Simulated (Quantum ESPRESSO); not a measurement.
# Angle-resolved view of monolayer T-TaS2, part 10 of 13

Aim: the bands that angle-resolved photoemission would see on monolayer T-TaS2, and the vacuum level. The plain 1×1 cell leaves out the charge-density wave that the real sheet forms.

Quantum ESPRESSO 7.5; DFT, PBE, plane waves, ultrasoft GBRV pseudopotentials, scalar-relativistic (the session's first sound run).

So far, work function, upper face (eV): step 7 (planar potential and vacuum level) 5.01; step 10 (with spin–orbit coupling: planar potential) 5.01.

### 12. With PBEsol: self-consistent run

This step: DFT, PBEsol, plane waves, ultrasoft GBRV pseudopotentials, scalar-relativistic (Quantum ESPRESSO 7.5).

The run is repeated with PBEsol on the same cell, to see how much the levels hang on the functional.

The input, scf.in:

```
&control
  calculation = 'scf'
  prefix = 'pes'
  outdir = './tmp'
  pseudo_dir = './pp'
  tprnfor = .true.
/
&system
  ibrav = 0
  nat = 3
  ntyp = 2
  ecutwfc = 40.0
  ecutrho = 200.0
  occupations = 'smearing'
  nbnd = 21
  smearing = 'fd'
  degauss = 0.00147
  nspin = 2
  starting_magnetization(2) = -0.046
/
&electrons
  conv_thr = 1.8e-08
  mixing_beta = 0.3
  electron_maxstep = 120
  mixing_mode = 'local-TF'
/
ATOMIC_SPECIES
S 32.0600 s_pbesol_v1.4.uspp.F.UPF
Ta 180.9479 ta_pbesol_v1.uspp.F.UPF
CELL_PARAMETERS angstrom
 3.350000240 0.000000000 0.000000000
 -1.675000120 2.901183960 0.000000000
 0.000000000 0.000000000 17.930001930
ATOMIC_POSITIONS crystal
S 0.333333330 0.666666670 0.585496010
Ta 0.000000000 0.000000000 0.500000000
S 0.666666670 0.333333330 0.414503990
K_POINTS automatic
12 12 1 0 0 0
```

Command:

```sh
> OMP_NUM_THREADS=1 mpirun -n 4 pw.x -nk 4 -in scf.in > scf.out
```

The log of the run:

```text
[banner, memory and clock lines left out]
Program PWSCF v.7.5 starts

          URL

     Message from routine setup:
     using ibrav=0 with symmetry is DISCOURAGED, use correct ibrav instead

     G-vector sticks info

     bravais-lattice index     =            0
     lattice parameter (alat)  =       6.3306  a.u.
     unit-cell volume          =    1175.9722 (a.u.)^3
     number of atoms/cell      =            3
     number of atomic types    =            2
     number of electrons       =        25.00
     number of Kohn-Sham states=           21
     kinetic-energy cutoff     =      40.0000  Ry
     charge density cutoff     =     200.0000  Ry
     scf convergence threshold =      1.8E-08
     mixing beta               =       0.3000
     number of iterations used =            8  local-TF  mixing
     Exchange-correlation= SLA  PW   PSX  PSC
                           (   1   4  10   8   0   0   0)

     celldm(1)=   6.330583  celldm(2)=   0.000000  celldm(3)=   0.000000
     celldm(4)=   0.000000  celldm(5)=   0.000000  celldm(6)=   0.000000

     crystal axes: (cart. coord. in units of alat)
               a(1) = (   1.000000   0.000000   0.000000 )
               a(2) = (  -0.500000   0.866025   0.000000 )
               a(3) = (   0.000000   0.000000   5.352239 )

     reciprocal axes: (cart. coord. in units 2 pi/alat)
               b(1) = (  1.000000  0.577351 -0.000000 )
               b(2) = (  0.000000  1.154701  0.000000 )
               b(3) = (  0.000000 -0.000000  0.186838 )

     PseudoPot. # 1 for S  read from file:
     ./pp/s_pbesol_v1.4.uspp.F.UPF
     Pseudo is Ultrasoft + core correction, Zval =  6.0
     Generated by new atomic code, or converted to UPF format
     Using radial grid of  907 points,  6 beta functions with:
                l(1) =   0
                l(2) =   0
                l(3) =   1
                l(4) =   1
                l(5) =   2
                l(6) =   2
     Q(r) pseudized with  8 coefficients,  rinner =    1.300   1.300   1.300
                                                       1.300   1.300

     PseudoPot. # 2 for Ta read from file:
     ./pp/ta_pbesol_v1.uspp.F.UPF
     Pseudo is Ultrasoft + core correction, Zval = 13.0
     Generated by new atomic code, or converted to UPF format
     Using radial grid of  921 points,  7 beta functions with:
                l(1) =   0
                l(2) =   0
                l(3) =   1
                l(4) =   1
                l(5) =   2
                l(6) =   2
                l(7) =   3
     Q(r) pseudized with  6 coefficients,  rinner =    1.300   1.300   1.300
                                                       1.300   1.300   1.300
                                                       1.300

     atomic species   valence    mass     pseudopotential
     S                 6.00    32.06000     S ( 1.00)
     Ta               13.00   180.94790     Ta( 1.00)

     Starting magnetic structure
     atomic species   magnetization
     S               0.000
     Ta             -0.046

     12 Sym. Ops., with inversion, found

   Cartesian axes

     site n.     atom                  positions (alat units)
         1        S      tau(   1) = (  -0.0000000   0.5773500   3.1337146  )
         2        Ta     tau(   2) = (   0.0000000   0.0000000   2.6761195  )
         3        S      tau(   3) = (   0.5000000   0.2886750   2.2185244  )

     number of k points=    19  Fermi-Dirac smearing, width (Ry)=  0.0015
                       cart. coord. in units 2pi/alat
        k(    1) = (   0.0000000   0.0000000   0.0000000), wk =   0.0069444
        k(    2) = (   0.0000000   0.0962251   0.0000000), wk =   0.0416667
        k(    3) = (   0.0000000   0.1924502   0.0000000), wk =   0.0416667
        k(    4) = (   0.0000000   0.2886753   0.0000000), wk =   0.0416667
        k(    5) = (   0.0000000   0.3849004   0.0000000), wk =   0.0416667
        k(    6) = (   0.0000000   0.4811254   0.0000000), wk =   0.0416667
        k(    7) = (   0.0000000  -0.5773505   0.0000000), wk =   0.0208333
        k(    8) = (   0.0833333   0.1443376   0.0000000), wk =   0.0416667
        k(    9) = (   0.0833333   0.2405627   0.0000000), wk =   0.0833333
        k(   10) = (   0.0833333   0.3367878   0.0000000), wk =   0.0833333
        k(   11) = (   0.0833333   0.4330129   0.0000000), wk =   0.0833333
        k(   12) = (   0.0833333   0.5292380   0.0000000), wk =   0.0833333
        k(   13) = (   0.1666667   0.2886753   0.0000000), wk =   0.0416667
        k(   14) = (   0.1666667   0.3849004   0.0000000), wk =   0.0833333
        k(   15) = (   0.1666667   0.4811254   0.0000000), wk =   0.0833333
        k(   16) = (   0.1666667   0.5773505   0.0000000), wk =   0.0416667
        k(   17) = (   0.2500000   0.4330129   0.0000000), wk =   0.0416667
        k(   18) = (   0.2500000   0.5292380   0.0000000), wk =   0.0833333
        k(   19) = (   0.3333333   0.5773505   0.0000000), wk =   0.0138889

     Dense  grid:    56259 G-vectors     FFT dimensions: (  30,  30, 160)

     Smooth grid:    40187 G-vectors     FFT dimensions: (  25,  25, 144)

     Generating pointlists ...
     new r_m :   0.3039 (alat units)  1.9238 (a.u.) for type    1
     new r_m :   0.3039 (alat units)  1.9238 (a.u.) for type    2

     Initial potential from superposition of free atoms

     starting charge      24.9989, renormalised to      25.0000

     negative rho (up, down):  4.296E-02 4.713E-02
     Starting wfcs are   21 randomized atomic wfcs

     per-process dynamical memory:    69.1 Mb

     Self-consistent Calculation

     iteration #  1     ecut=    40.00 Ry     beta= 0.30
     Davidson diagonalization with overlap
     ethr =  1.00E-02,  avg # of iterations =  8.2

     Threshold (ethr) on eigenvalues was too large:
     Diagonalizing with lowered threshold

     Davidson diagonalization with overlap
     ethr =  4.86E-04,  avg # of iterations =  2.9

     negative rho (up, down):  4.350E-02 4.650E-02

     total energy              =    -190.02710627 Ry
     estimated scf accuracy    <       0.12931591 Ry

     total magnetization       =    -0.19 Bohr mag/cell
     absolute magnetization    =     0.20 Bohr mag/cell

     iteration #  2     ecut=    40.00 Ry     beta= 0.30
     Davidson diagonalization with overlap
     ethr =  5.17E-04,  avg # of iterations =  1.0

     negative rho (up, down):  4.537E-02 4.570E-02

     total energy              =    -189.99972623 Ry
     estimated scf accuracy    <       0.07048355 Ry

     total magnetization       =    -0.15 Bohr mag/cell
[...]
Davidson diagonalization with overlap
     ethr =  2.38E-08,  avg # of iterations =  1.7

     negative rho (up, down):  4.700E-02 4.700E-02

     total energy              =    -190.00868805 Ry
     estimated scf accuracy    <       0.00000190 Ry

     total magnetization       =     0.00 Bohr mag/cell
     absolute magnetization    =     0.00 Bohr mag/cell

     iteration # 12     ecut=    40.00 Ry     beta= 0.30
     Davidson diagonalization with overlap
     ethr =  7.61E-09,  avg # of iterations =  4.4

     negative rho (up, down):  4.702E-02 4.702E-02

     total energy              =    -190.00868862 Ry
     estimated scf accuracy    <       0.00000010 Ry

     total magnetization       =     0.00 Bohr mag/cell
     absolute magnetization    =     0.00 Bohr mag/cell

     iteration # 13     ecut=    40.00 Ry     beta= 0.30
     Davidson diagonalization with overlap
     ethr =  4.12E-10,  avg # of iterations =  3.8

     negative rho (up, down):  4.702E-02 4.702E-02

     total energy              =    -190.00868872 Ry
     estimated scf accuracy    <       0.00000004 Ry

     total magnetization       =     0.00 Bohr mag/cell
     absolute magnetization    =     0.00 Bohr mag/cell

     iteration # 14     ecut=    40.00 Ry     beta= 0.30
     Davidson diagonalization with overlap
     ethr =  1.53E-10,  avg # of iterations =  2.1

     negative rho (up, down):  4.702E-02 4.702E-02

     Magnetic moment per site  (integrated on atomic sphere of radius R)
     atom   1 (R=0.304)  charge=  4.3159  magn= -0.0000
     atom   2 (R=0.304)  charge=  9.5699  magn=  0.0005
     atom   3 (R=0.304)  charge=  4.3159  magn= -0.0000

     End of self-consistent calculation

 ------ SPIN UP ------------

          k = 0.0000 0.0000 0.0000 (  5001 PWs)   bands (ev):

   -68.7746 -35.2099 -35.1795 -35.1795 -14.6998 -13.1967  -6.2357  -3.7814
    -3.7814  -2.6009  -0.6506  -0.6506   0.1607   0.1607   0.4170   4.0803
     4.0803   4.3632   4.7531   5.1474   5.4948

          k = 0.0000 0.0962 0.0000 (  5029 PWs)   bands (ev):

   -68.7738 -35.2063 -35.1996 -35.1840 -14.5945 -13.1830  -6.1098  -4.1269
    -3.7281  -2.3157  -1.4792  -1.0758   0.1907   0.6126   0.7500   3.7205
     4.0455   4.5500   4.9217   5.3781   6.0128

          k = 0.0000 0.1925 0.0000 (  5051 PWs)   bands (ev):

   -68.7714 -35.2537 -35.1967 -35.1960 -14.2960 -13.1438  -5.7602  -4.6508
    -3.6132  -2.8210  -1.9993  -1.6125  -0.0793   1.2240   1.2376   3.3561
     4.0391   4.9855   5.3663   5.9282   6.9064

          k = 0.0000 0.2887 0.0000 (  5053 PWs)   bands (ev):

   -68.7682 -35.3263 -35.2137 -35.1821 -13.8629 -13.0775  -5.4111  -4.9080
    -4.0863  -3.5610  -2.0757  -1.9212  -0.5014   1.6867   1.7008   3.5939
     4.1800   5.6075   5.9879   6.5598   6.8924

          k = 0.0000 0.3849 0.0000 (  5023 PWs)   bands (ev):

   -68.7650 -35.3978 -35.2306 -35.1677 -13.4388 -12.9371  -5.7686  -4.9863
    -4.3697  -3.6471  -2.5022  -1.9681  -0.8419   2.0863   2.1888   4.3579
     4.4052   5.8218   6.2507   6.4358   7.0496

          k = 0.0000 0.4811 0.0000 (  5041 PWs)   bands (ev):

   -68.7627 -35.4497 -35.2430 -35.1576 -13.2436 -12.6517  -6.4667  -4.9782
    -4.1557  -3.7707  -2.8051  -1.9117  -1.0263   2.4218   2.7688   4.5805
     4.8901   5.3815   5.5855   7.3348   7.7438

          k = 0.0000-0.5774 0.0000 (  5046 PWs)   bands (ev):

   -68.7618 -35.4685 -35.2475 -35.1538 -13.2053 -12.4919  -6.7667  -4.8145
    -4.3079  -3.8228  -2.7756  -1.8820  -1.0925   2.5732   3.1383   4.6431
     4.6763   4.8738   6.2644   7.0900   8.3667

          k = 0.0833 0.1443 0.0000 (  5059 PWs)   bands (ev):

   -68.7722 -35.2357 -35.1997 -35.1935 -14.3922 -13.1568  -5.8683  -4.5175
    -3.6687  -2.3060  -2.1039  -1.6504   0.2756   0.7373   1.2630   3.5165
     3.8805   4.8525   5.2279   5.7669   6.7367

          k = 0.0833 0.2406 0.0000 (  5048 PWs)   bands (ev):

[...]
3.8839   5.3632   5.7787   6.3394   7.3359

          k = 0.0833 0.3368 0.0000 (  5029 PWs)   bands (ev):

[...]
4.3970   6.0668   6.3916   6.6949   7.0585

          k = 0.0833 0.4330 0.0000 (  5010 PWs)   bands (ev):

[...]
5.0774   5.7524   6.2039   7.0005   7.5847

          k = 0.0833 0.5292 0.0000 (  5023 PWs)   bands (ev):

[...]
4.9115   5.4310   6.1939   7.6731   8.0542

          k = 0.1667 0.2887 0.0000 (  5037 PWs)   bands (ev):

[...]
4.3491   5.9502   6.4156   6.9089   7.1686

          k = 0.1667 0.3849 0.0000 (  5024 PWs)   bands (ev):

[...]
5.0644   6.5265   6.7676   7.1039   7.4779

          k = 0.1667 0.4811 0.0000 (  5006 PWs)   bands (ev):

[...]
5.3061   6.2288   6.6110   7.5987   8.0634

          k = 0.1667 0.5774 0.0000 (  4996 PWs)   bands (ev):

[...]
5.0275   6.2211   6.5580   8.2299   8.5282

          k = 0.2500 0.4330 0.0000 (  5004 PWs)   bands (ev):

[...]
------ SPIN DOWN ----------

[...]
k = 0.0000-0.5774 0.0000 (  5046 PWs)   bands (ev):

[...]
k = 0.0833 0.5292 0.0000 (  5023 PWs)   bands (ev):

[...]
4.9119   5.4313   6.1943   7.6734   8.0543

          k = 0.1667 0.2887 0.0000 (  5037 PWs)   bands (ev):

[...]
4.3495   5.9503   6.4157   6.9090   7.1690

          k = 0.1667 0.3849 0.0000 (  5024 PWs)   bands (ev):

[...]
5.0648   6.5267   6.7678   7.1041   7.4780

          k = 0.1667 0.4811 0.0000 (  5006 PWs)   bands (ev):

[...]
5.3065   6.2292   6.6114   7.5989   8.0636

          k = 0.1667 0.5774 0.0000 (  4996 PWs)   bands (ev):

   -68.7607 -35.4434 -35.2926 -35.1496 -13.0205 -12.5469  -6.3674  -5.0340
    -4.1596  -3.8259  -3.4594  -2.8574   0.1212   2.2907   2.5959   3.9000
     5.0279   6.2215   6.5584   8.2301   8.5283

          k = 0.2500 0.4330 0.0000 (  5004 PWs)   bands (ev):

   -68.7614 -35.4133 -35.3028 -35.1530 -12.8952 -12.8551  -5.7528  -5.2138
    -4.1552  -3.8648  -3.8098  -2.7819   0.8704   1.1104   2.8509   3.5019
     5.4365   6.5722   7.2530   7.2949   7.9510

          k = 0.2500 0.5292 0.0000 (  4993 PWs)   bands (ev):

   -68.7602 -35.4157 -35.3327 -35.1478 -12.8503 -12.6438  -5.8946  -5.1943
    -4.5645  -3.8011  -3.6414  -3.0930   0.8405   1.6862   2.4002   3.8331
     5.0879   6.4678   7.3268   8.0499   8.9759

          k = 0.3333 0.5774 0.0000 (  4986 PWs)   bands (ev):

   -68.7598 -35.3802 -35.3802 -35.1459 -12.7024 -12.7024  -5.4292  -5.2515
    -5.2515  -3.5642  -3.5642  -3.4144   1.4537   1.6840   1.6840   4.4500
     4.4500   6.3878   8.4375   8.4411   8.4411

     the Fermi energy is     0.0695 ev

!    total energy              =    -190.00868875 Ry
     estimated scf accuracy    <          2.2E-09 Ry
     smearing contrib. (-TS)   =      -0.00018690 Ry
     internal energy E=F+TS    =    -190.00850185 Ry

     The total energy is F=E-TS. E is the sum of the following terms:
     one-electron contribution =    -785.26348079 Ry
     hartree contribution      =     392.62851357 Ry
     xc contribution           =     -58.73328940 Ry
     ewald contribution        =     261.35975477 Ry

     total magnetization       =     0.00 Bohr mag/cell
     absolute magnetization    =     0.00 Bohr mag/cell

     convergence has been achieved in  14 iterations

     negative rho (up, down):  4.702E-02 4.702E-02

     Forces acting on atoms (cartesian axes, Ry/au):

     atom    1 type  1   force =     0.00000000    0.00000000   -0.00653177
     atom    2 type  2   force =     0.00000000    0.00000000    0.00000000
     atom    3 type  1   force =     0.00000000   -0.00000000    0.00653177

     Total force =     0.009237     Total SCF correction =     0.000081

     XML data file, charge density, pseudopotentials, collected wavefunctions

                                        0.00s GPU  (     788 calls)
```

Run time: 61 s. Hardware: 4 MPI ranks of Intel Xeon Platinum 8259CL at 2.50GHz (Skylake/Cascade Lake), shared host; 4 min of CPU time.

Numbers from this step:

* free energy: -2585.1999 eV
* Fermi energy: 0.06946 eV
* site moments: 0, 5.00e-4, 0 μB

### 13. With PBEsol: planar potential

pp.x writes the bare plus Hartree potential and average.x takes its planar mean, whose flat part in the vacuum is the vacuum level.

The input, pp.in:

```
&inputpp
  prefix = 'pes'
  outdir = './tmp'
  filplot = 'v.dat'
  plot_num = 11
/
```

The input, average.in:

```
1
v.dat
1.0
400
3
3.779
```

Command:

```sh
> OMP_NUM_THREADS=1 pp.x -in pp.in > pp.out
> OMP_NUM_THREADS=1 average.x < average.in > average.out
```

The log of the run:

```text
[banner, memory and clock lines left out]
Program POST-PROC v.7.5 starts

          URL

     ./tmp/pes.save/

     IMPORTANT: XC functional enforced from input :
     Exchange-correlation= PBESOL
                           (   1   4  10   8   0   0   0)
     Any further DFT definition will be discarded
     Please, verify this is what you really want

     G-vector sticks info

     negative rho (up, down):  4.702E-02 4.702E-02

     Calling punch_plot, plot_num =  11
     Writing data to file  v.dat
     Message from routine chdens:
     namelist plot not found or invalid, exiting

Note: The following floating-point exceptions are signalling: IEEE_DENORMAL
```

It took 4.6 s on 1 MPI rank.

Numbers from this step:

| Item | Value |
| --- | --- |
| work function, upper face | 5.064 eV |
| work function, lower face | 5.064 eV |

From the Fermi level. Planar mean, electrostatic potential against z:

| z (Å) | planar mean, electrostatic potential (eV) |
| --- | --- |
| 0.0 | 5.06 |
| 0.5 | 5.06 |
| 1.0 | 5.06 |
| 1.5 | 5.06 |
| 2.0 | 5.06 |
| 2.5 | 5.06 |
| 3.0 | 5.06 |
| 3.5 | 5.06 |
| 4.0 | 5.06 |
| 4.5 | 5.06 |
| 5.0 | 5.04 |
| 5.5 | 4.97 |
| 6.0 | 4.59 |
| 6.5 | 2.69 |
| 7.0 | -5.52 |
| 7.5 | -12.4 |
| 8.0 | -7.12 |
| 8.5 | -6.96 |
| 9.0 | -7.26 |
| 9.5 | -6.81 |
| 10.0 | -7.82 |
| 10.5 | -12.4 |
| 11.0 | -3.83 |
| 11.5 | 3.16 |
| 12.0 | 4.69 |
| 12.5 | 4.99 |
| 13.0 | 5.05 |
| 13.5 | 5.06 |
| 14.0 | 5.06 |
| 14.5 | 5.06 |
| 15.0 | 5.06 |
| 15.5 | 5.06 |
| 16.0 | 5.06 |
| 16.5 | 5.06 |
| 17.0 | 5.06 |
| 17.5 | 5.06 |

(Continued in part 11 of 13.)

[Logs are printed without paths, hosts, clocks, repeated set-up lines and the standing remarks that a program may print on its own settings, such as how far it seeks lower states.]

[Hosts, paths, dates, database ids (printed as entryN), source tags and the programs' standing remarks are cut or masked in the printed files.]

[Maps of the electrostatic potential energy from the unnamed code leave out the sawtooth potential of an applied field or a dipole correction, so their vacuum need not be flat; work functions include it.]
